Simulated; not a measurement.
# CaCd (Pm-3m): vibrational entropy S against temperature, fitted and tested on a withheld row

System: CaCd (Pm-3m), 1 Ca and 1 Cd in the cell. Cell as run: a = 3.770, b = 3.770, c = 3.770 Å, angles 90.0, 90.0, 90.0°, 2 atoms. From the study “CaCd (Pm-3m): from the cell to its phonons”.

Method: DFT PBEsol, scalar-relativistic, plane waves, PAW; PAW set soft_1. Settings shared by all rows: cutoff 420 eV, 12×12×12 k-mesh, 4×4×4 q-mesh, Methfessel-Paxton occupations, smearing width 0.2 eV, PAW set soft 1. These are harmonic frequencies at zero temperature: anharmonic shifts, linewidths and thermal expansion are left out.

Harmonic thermodynamic functions per atom, from the density of states. Interpolated from a 4×4×4 q mesh.

The table, with one value held back:

```
temperature (K)  vibrational entropy S (J/mol-atom/K)
              0                                  0.00
             50                                  8.34
            100                                 19.78
            200                                 35.04
            300                                 44.74
            400                                 51.77
            500                                 57.26
            600                                     ?
            700                                 65.60
            800                                 68.91
            900                                 71.84
           1000                                 74.46
```

What vibrational entropy S should the row at temperature = 600 K hold? Fit a suitable law to the other rows.

**Law.** At high temperature the harmonic entropy is S = 3R [ln(T/θ₀) + 1] + b/T², with kθ₀ the geometric mean of ħω, so S − 3R ln T is a straight line in 1/T² (3R = 24.943 J/(mol K), T in K). Only rows from 300 K up are used. In symbols, S − 3R ln T = c0 + c1 (10⁴/T²), with vibrational entropy S in J/mol-atom/K.

**Fit.** Least squares on 7 rows: the means are 0.0388556 for 10⁴/T² and -97.7534 for S − 3R ln T; the sums about the means are Sxx = 0.00819644 and Sxy = 0.0252379. So c1 = Sxy/Sxx = 3.0791 and c0 = -97.7534 − c1 × 0.0388556 = -97.873.

| temperature (K) | 10⁴/T² | S − 3R ln T | computed | fit | computed − fit |
| --- | --- | --- | --- | --- | --- |
| 300 | 0.11111 | -97.5317 | 44.74 | 44.741 | -0.001 |
| 400 | 0.0625 | -97.6775 | 51.77 | 51.767 | 0.003 |
| 500 | 0.04 | -97.7535 | 57.26 | 57.264 | -0.004 |
| 700 | 0.020408 | -97.8062 | 65.60 | 65.596 | 0.004 |
| 800 | 0.015625 | -97.8269 | 68.91 | 68.912 | -0.002 |
| 900 | 0.012346 | -97.8349 | 71.84 | 71.840 | 0.000 |
| 1000 | 0.01 | -97.8429 | 74.46 | 74.461 | -0.001 |

The intercept is 3R (1 − ln θ₀), so θ₀ = exp(1 − c0/3R) = 138 K, or 95.6 cm⁻¹.

**Prediction.** At temperature = 600 K, 10⁴/T² = 0.027778, the fit gives S − 3R ln T = -97.7875, so the law predicts 61.774 J/mol-atom/K. The computed value is 61.77 J/mol-atom/K, within one unit of its last digit of the prediction. The row lies between fitted rows, so this is an interpolation.

Cost of the run (DFPT phonons, PBEsol, CaCd, 2 atoms, k-mesh 12×12×12, cutoff 420 eV, q-mesh 4×4×4): 6.2 min of wall time on 4 threads of Arm Neoverse V2, shared host.

[Logs are printed without paths, hosts, clocks, repeated set-up lines and the standing remarks that a program may print on its own settings, such as how far it seeks lower states.]

[Hosts, paths, dates, database ids (printed as entryN), source tags and the programs' standing remarks are cut or masked in the printed files.]
